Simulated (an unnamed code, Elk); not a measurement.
# Accuracy in the optics of BaSrNCl (model structure)

How far do the settings move the optical read-outs of BaSrNCl (model structure)? The cell was made here by substitution or stacking, whether or not such a phase is known. It was built so: 1 of the 2 Ba atoms of the cell replaced by Sr in the R-3m structure of Ba2NCl. The cell is first relaxed with the unnamed code.

Calculated with Elk 11.2.3 (patched build); DFT, LDA, all-electron APW+lo, Dirac cores, scalar-relativistic bands, independent-particle optical response without local fields.

This is a report of a sequence of runs, with most program output left out.

## Step 1: Starting point

It takes space group R3m (No. 160, trigonal). Conventional cell: a = 4.009 Å, b = 4.009 Å, c = 22.259 Å, α = 90.00°, β = 90.00°, γ = 120.00°. Nearest to Ba lie 3 N at 2.73 Å and 3 Cl at 3.24 Å. Sr has 3 N at 2.73 Å and 3 Cl at 3.24 Å nearest. Nearest to Cl lie 3 Ba at 3.24 Å and 3 Sr at 3.24 Å. Nearest to N lie 3 Sr at 2.73 Å and 3 Ba at 2.73 Å. 1 of the 2 Ba atoms of the cell replaced by Sr in the R-3m structure of Ba2NCl. Farther neighbours and most contacts between anions are not listed.

As a file:

```
Ba Sr Cl N
1.0
     2.00446    1.15727    7.41964
    -2.00446    1.15727    7.41964
     0.00000   -2.31455    7.41964
Ba Sr Cl N
1 1 1 1
Direct
  0.23146 0.23146 0.23146
  0.76854 0.76854 0.76854
  0.00000 0.00000 0.00000
  0.50000 0.50000 0.50000
```

## Step 2: Relaxation

Spectra hang on bond lengths, so the cell is first brought to its minimum.

This step: DFT, LDA, plane-wave PAW, default files, scalar-relativistic, relaxation (unnamed code).

Contents of input.yaml:

```yaml
crystal:
  lattice:
    - [2.00445603, 1.15727323, 7.41964472]
    - [-2.00445603, 1.15727323, 7.41964472]
    - [0.0, -2.31454646, 7.41964472]
  atoms:
    - { symbol: Ba, position: [0.23145582, 0.23145582, 0.23145582] }
    - { symbol: Sr, position: [0.76854418, 0.76854418, 0.76854418] }
    - { symbol: Cl, position: [0.0, 0.0, 0.0] }
    - { symbol: "N", position: [0.5, 0.5, 0.5] }
kpoints:
  mp_grid: { grid: [7, 7, 7] }
scf:
  occupations: { method: fermi_dirac, width: 0.05 }
hamiltonian:
  xc: lda
output:
  forces: true
  stress: true
relax:
  f_tol: 0.02
  max_steps: 50
  cell: {}
```

Launch:

```bash
$ dft run input.yaml --threads 2 --pin off --max-ram 5120MiB --backend cpu --events-out ev --progress --plain --runs-dir out
```

Run time: 34 s. Hardware: 2 threads of Arm Neoverse V2, shared host; peak memory 0.39 GiB; 66 s of CPU time.

Relaxation path:

```
step  energy less that of the first step (eV)  largest force component (eV/Å)  pressure (GPa)  volume (Å³)
   1                                   0.0000                          0.5586           -4.19       103.27
   2                                   0.1532                          2.3926            3.82        92.09
   3                                  -0.1699                          0.3629           -2.33        98.12
   4                                  -0.2166                          0.0760            0.98        92.65
   5                                  -0.2193                          0.0264           -0.20        94.41
   6                                  -0.2214                          0.0195            0.02        94.10
  7*                                  -0.2167                          0.0198           -0.06        94.10
   8                                  -0.2169                          0.0056            0.00        93.98
  9*                                  -0.2168                          0.0056            0.00        93.98
```

Relaxation steps marked * repeat the geometry before them on a plane-wave basis chosen anew for their cell, so energy and pressure can jump there. Relaxation step 2 was tried and not accepted.

The run keeps the 6 symmetry operations that it works with, so distortions that break them were not tested.

```
conventional cell, symmetrised  before   after  change
                         a (Å)   4.009   3.879  -3.2 %
                         b (Å)   4.009   3.879  -3.2 %
                         c (Å)  22.259  21.631  -2.8 %
              volume (Å³/atom)   25.82   23.49  -9.0 %
```

The atoms that moved most (Å, as changes of fractional coordinates times the final cell):

```
atom     dx     dy      dz  length
 Cl3  0.000  0.000   0.166   0.166
  N4  0.000  0.000  -0.087   0.087
 Ba1  0.000  0.000  -0.042   0.042
 Sr2  0.000  0.000  -0.036   0.036
```

Final coordinates:

```xyz
4
Lattice="1.9397 1.1199 7.2104 -1.9397 1.1199 7.2104 0.0000 -2.2398 7.2104" Properties=species:S:1:pos:R:3 pbc="T T T"
Ba    0.0000    0.0000    4.9642
Sr    0.0000    0.0000   16.5884
Cl    0.0000    0.0000    0.1658
N     0.0000    0.0000   10.7286
```

The relaxation ends with a largest force component of 0.0056 eV/Å and a pressure of 0.00 GPa.

## Step 3: Ground state

The self-consistent density comes first; it also tells whether there is a gap, which decides the occupations and the need for a Drude term.

This step: DFT, LDA, all-electron APW+lo, Dirac cores, scalar-relativistic bands, ground state (Elk 11.2.3 (patched build)).

Contents of elk.in:

```
tasks
  0
  120

xctype
  3

nempty
  8

lorbcnd
  .true.

rgkmax
  7.0

swidth
  0.0018375

maxscl
  100

epsengy
  1e-05

sppath
  './'

avec
  3.6655146333 2.1162858602 13.6257657366
  -3.6655146333 2.1162858602 13.6257657366
  0.0000000000 -4.2325717205 13.6257657366

atoms
  4
  'Ba.in'
  1
  0.2294922583 0.2294922583 0.2294922583   0.000 0.000 0.000
  'Sr.in'
  1
  0.7668683198 0.7668683198 0.7668683198   0.000 0.000 0.000
  'Cl.in'
  1
  0.0076635765 0.0076635765 0.0076635765   0.000 0.000 0.000
  'N.in'
  1
  0.4959758454 0.4959758454 0.4959758454   0.000 0.000 0.000

ngridk
  6 6 6

vkloff
  0.0500 0.1500 0.2500
```

Launch:

```bash
$ OMP_NUM_THREADS=2 elk
```

Numbers from this step:

| Quantity | Value |
| --- | --- |
| total energy | -11824 Ha |
| Fermi energy | 6.424 eV |
| DOS at the Fermi level | 7.21e-6 states/eV/cell |
| gap on the k-mesh | 1.343 eV |
| direct gap on the mesh | 1.351 eV |

There is a gap, 1.34 eV on this mesh (points off the mesh can give less), so no carriers' term is needed.

## Step 4: Independent particles

The spectrum is a sum over vertical transitions between filled and empty bands at the fixed density, so many empty bands are needed.

This step: DFT, LDA, all-electron APW+lo, Dirac cores, scalar-relativistic bands, independent-particle optical response without local fields (Elk 11.2.3 (patched build)).

Changes to elk.in since step 3:

```diff
@@ -1,4 +1,7 @@
 tasks
-  0
-  120
+  121
+
+optcomp
+  1 1
+  3 3
 
@@ -17,9 +20,7 @@
 swidth
-  0.0018375
+  0.0073499
 
-maxscl
-  100
-
-epsengy
-  1e-05
+wplot
+  400 100 0
+  0.0 0.73499
```

Launch:

```bash
$ OMP_NUM_THREADS=2 elk
```

Read-outs, printed or worked out from the files:

```
electronic dielectric constant ε∞, mean over x, y and z (by symmetry where fewer were run) : 5.705
```

The Im ε has structure finer than the step of the table below, so its rows give means over 0.5 eV, whole bins alone (the curve runs from 0 to 17.7 eV). Peaks (eV: height): E ∥ x 3.80: 4.53, 5.05: 4.58, 13.90: 2.01; E ∥ z 3.80: 3.64, 7.05: 4.88, 8.80: 4.93, 17.25: 2.36.

Sum at mesh points, not converged in k; values under the direct gap are tails of Lorentzian lines. Im ε against photon energy; means over each step:

```
photon energy (eV)   E ∥ x   E ∥ z
               0.5  0.0650  0.0582
               1.0   0.185   0.160
               1.5   0.566   0.447
               2.0    1.32    1.42
               2.5    2.73    2.75
               3.0    3.40    2.81
               3.5    3.79    3.11
               4.0    4.08    3.47
               4.5    4.18    3.53
               5.0    4.43    3.03
               5.5    4.40    3.07
               6.0    3.76    3.52
               6.5    3.51    3.76
               7.0    3.43    4.65
               7.5    3.51    3.84
               8.0    3.21    3.77
               8.5    2.94    4.35
               9.0    3.01    4.70
               9.5    2.86    3.57
              10.0    2.56    2.72
              10.5    2.27    2.68
              11.0    2.24    2.05
              11.5    2.21    1.67
              12.0    1.91    1.35
              12.5    1.49    1.21
              13.0    1.65    1.04
              13.5    1.82    1.07
              14.0    1.92    1.37
              14.5    1.49    1.40
              15.0    1.55    1.37
              15.5    1.63    1.51
              16.0    1.77    1.75
              16.5    1.72    2.05
              17.0    1.60    2.21
```

## Step 5: RPA with local fields

Local fields let the induced charge screen the field inside the cell, which as a rule lowers ε, most along directions where the density is uneven.

This step: DFT, LDA, all-electron APW+lo, Dirac cores, scalar-relativistic bands, RPA, optical limit (Elk 11.2.3 (patched build)).

Changes to elk.in since step 4:

```diff
@@ -1,3 +1,9 @@
 tasks
-  121
+  320
+
+fxctype
+  1
+
+gmaxrf
+  2
```

Launch:

```bash
$ OMP_NUM_THREADS=2 elk
```

This step gave:

- electronic dielectric constant ε∞, mean over x, y and z (by symmetry where fewer were run): 4.915

The runs together, line E ∥ x. Im ε, E ∥ x against photon energy; read off at these points:

```
photon energy (eV)  base run  RPA with local fields
              0.00         0                      -
              0.50    0.0635                 0.0522
              1.00     0.173                  0.140
              1.50     0.569                  0.444
              2.00      1.32                  0.996
              2.50      2.79                   2.20
              3.00      3.43                   2.94
              3.50      3.70                   3.37
              3.80      4.53                   4.22
              4.00      3.89                   3.62
              4.50      4.23                   3.87
              5.00      4.54                   4.16
              5.10      4.57                   4.26
              5.50      4.44                   4.18
              6.00      3.69                   3.50
              6.50      3.57                   3.29
              7.00      3.45                   3.18
              7.50      3.55                   3.16
              8.00      3.21                   2.88
              8.50      2.94                   2.58
              9.00      3.01                   2.61
              9.50      2.86                   2.49
             10.00      2.58                   2.11
             10.50      2.26                   1.75
             11.00      2.24                   1.67
             11.50      2.20                   1.79
             12.00      1.92                   1.80
             12.50      1.46                   1.44
             13.00      1.68                   1.29
             13.50      1.80                   1.25
             13.90      2.01                   1.34
             14.00      1.97                   1.36
             14.50      1.46                   1.14
             15.00      1.56                   1.01
             15.50      1.61                   1.04
             16.00      1.75                   1.05
             16.25      1.84                   1.11
             16.50      1.70                   1.13
             17.00      1.59                   1.11
             17.50      1.52                   1.08
```

ε∞ goes from 5.70 to 4.92.

## Step 6: Broadening, 0.5 eV

Only the lines' width or shape changes, not the transitions.

This step: DFT, LDA, all-electron APW+lo, Dirac cores, scalar-relativistic bands, independent-particle optical response without local fields (Elk 11.2.3 (patched build)).

Changes to elk.in since step 5:

```diff
@@ -1,9 +1,3 @@
 tasks
-  320
-
-fxctype
-  1
-
-gmaxrf
-  2
+  121
 
@@ -26,3 +20,3 @@
 swidth
-  0.0073499
+  0.0183747
```

Launch:

```bash
$ OMP_NUM_THREADS=2 elk
```

This step gave:

```
electronic dielectric constant ε∞, mean over x, y and z (by symmetry where fewer were run) : 5.647
```

The Im ε, E ∥ x has structure finer than the step of the table below, so its rows give means over 1 eV, whole bins alone (the curve runs from 0 to 17.7 eV). Peaks (eV: height): base run 3.8: 4.53, 5.1: 4.58, 13.9: 2.01; broadening, 0.5 eV 5.2: 4.03.

The runs together, line E ∥ x. Im ε, E ∥ x against photon energy; means over each step:

```
photon energy (eV)  base run  broadening, 0.5 eV
                 1     0.224               0.395
                 2      1.41                1.49
                 3      3.35                2.98
                 4      4.13                3.71
                 5      4.34                3.97
                 6      3.87                3.67
                 7      3.44                3.33
                 8      3.23                3.11
                 9      2.99                2.85
                10      2.55                2.50
                11      2.23                2.20
                12      1.88                1.89
                13      1.62                1.69
                14      1.82                1.74
                15      1.53                1.58
                16      1.74                1.66
                17      1.61                1.58
```

ε∞ goes from 5.70 to 5.65.

## Step 7: ALDA kernel

The adiabatic LDA kernel adds short-range exchange and correlation to the response; in crystals it binds no excitons.

This step: DFT, LDA, all-electron APW+lo, Dirac cores, scalar-relativistic bands, linear-response TDDFT with the ALDA kernel, optical limit (Elk 11.2.3 (patched build)).

Changes to elk.in since step 6:

```diff
@@ -1,3 +1,9 @@
 tasks
-  121
+  320
+
+fxctype
+  3
+
+gmaxrf
+  2
 
@@ -20,3 +26,3 @@
 swidth
-  0.0183747
+  0.0073499
```

Launch:

```bash
$ OMP_NUM_THREADS=2 elk
```

Numbers from this step:

```
electronic dielectric constant ε∞, mean over x, y and z (by symmetry where fewer were run) : 5.142
```

The Im ε, E ∥ x has structure finer than the step of the table below, so its rows give means over 0.5 eV, whole bins alone (the curve runs from 0.0500 to 17.7 eV). Peaks (eV: height): RPA with local fields 3.80: 4.22, 5.10: 4.26; ALDA kernel 3.80: 4.34, 5.05: 4.44.

The runs together, line E ∥ x. Im ε, E ∥ x against photon energy; means over each step:

```
photon energy (eV)  RPA with local fields  ALDA kernel
               0.5                 0.0535       0.0583
               1.0                  0.149        0.164
               1.5                  0.440        0.489
               2.0                  0.999         1.13
               2.5                   2.16         2.43
               3.0                   2.93         3.16
               3.5                   3.46         3.61
               4.0                   3.77         3.90
               4.5                   3.80         4.00
               5.0                   4.08         4.28
               5.5                   4.15         4.24
               6.0                   3.56         3.65
               6.5                   3.24         3.39
               7.0                   3.16         3.33
               7.5                   3.15         3.33
               8.0                   2.87         2.95
               8.5                   2.58         2.59
               9.0                   2.61         2.61
               9.5                   2.47         2.48
              10.0                   2.07         2.12
              10.5                   1.74         1.84
              11.0                   1.68         1.83
              11.5                   1.81         1.93
              12.0                   1.76         1.80
              12.5                   1.44         1.42
              13.0                   1.29         1.33
              13.5                   1.27         1.34
              14.0                   1.34         1.42
              14.5                   1.14         1.19
              15.0                   1.01         1.09
              15.5                   1.04         1.13
              16.0                   1.06         1.20
              16.5                   1.13         1.28
              17.0                   1.11         1.24
```

Against “RPA with local fields”: ε∞ goes from 4.92 to 5.14.

## Step 8: Long-range kernel, α = 0.35 with scissors of 0.5 eV

A model kernel that shifts strength to the edge, as excitons do.

This step: DFT, LDA, all-electron APW+lo, Dirac cores, scalar-relativistic bands, linear-response TDDFT with the long-range kernel, α = 0.35, optical limit (Elk 11.2.3 (patched build)).

Changes to elk.in since step 7:

```diff
@@ -4,3 +4,3 @@
 fxctype
-  3
+  200
 
@@ -12,2 +12,5 @@
   3 3
+
+fxclrc
+  0.35 0.0
 
@@ -31,2 +34,5 @@
   0.0 0.73499
+
+scissor
+  0.018375
```

Launch:

```bash
$ OMP_NUM_THREADS=2 elk
```

Read-outs, printed or worked out from the files:

| Item | Value |
| --- | --- |
| electronic dielectric constant ε∞, mean over x, y and z (by symmetry where fewer were run) | 5.005 |

The Im ε, E ∥ x has structure finer than the step of the table below, so its rows give means over 0.5 eV, whole bins alone (the curve runs from 0.0500 to 17.7 eV). Peaks (eV: height): RPA with local fields 3.80: 4.22, 5.10: 4.26; long-range kernel, α = 0.35 with scissors of 0.5 eV 4.25: 5.14, 5.55: 4.77.

The runs together, line E ∥ x. The Im ε, E ∥ x by photon energy; means over each step:

```
photon energy (eV)  RPA with local fields  long-range kernel, α = 0.35 with scissors of 0.5 eV
               0.5                 0.0535                                               0.0411
               1.0                  0.149                                               0.0965
               1.5                  0.440                                                0.215
               2.0                  0.999                                                0.604
               2.5                   2.16                                                 1.39
               3.0                   2.93                                                 2.98
               3.5                   3.46                                                 3.82
               4.0                   3.77                                                 4.41
               4.5                   3.80                                                 4.48
               5.0                   4.08                                                 4.43
               5.5                   4.15                                                 4.62
               6.0                   3.56                                                 4.46
               6.5                   3.24                                                 3.69
               7.0                   3.16                                                 3.36
               7.5                   3.15                                                 3.26
               8.0                   2.87                                                 3.20
               8.5                   2.58                                                 2.86
               9.0                   2.61                                                 2.58
               9.5                   2.47                                                 2.60
              10.0                   2.07                                                 2.41
              10.5                   1.74                                                 2.01
              11.0                   1.68                                                 1.70
              11.5                   1.81                                                 1.67
              12.0                   1.76                                                 1.79
              12.5                   1.44                                                 1.72
              13.0                   1.29                                                 1.39
              13.5                   1.27                                                 1.27
              14.0                   1.34                                                 1.25
              14.5                   1.14                                                 1.32
              15.0                   1.01                                                 1.11
              15.5                   1.04                                                 1.00
              16.0                   1.06                                                 1.03
              16.5                   1.13                                                 1.06
              17.0                   1.11                                                 1.12
```

Against “RPA with local fields”: ε∞ goes from 4.92 to 5.01. Kernel and scissors change together here, so their effects are mixed.

(Part 1 of 2 ends here.)

[Machine, clock and banner lines and Python warnings are left out of the logs.]

[Logs are printed without paths, hosts, clocks, repeated set-up lines and the standing remarks that a program may print on its own settings, such as how far it seeks lower states.]

[Hosts, paths, dates, database ids (printed as entryN), source tags and the programs' standing remarks are cut or masked in the printed files.]
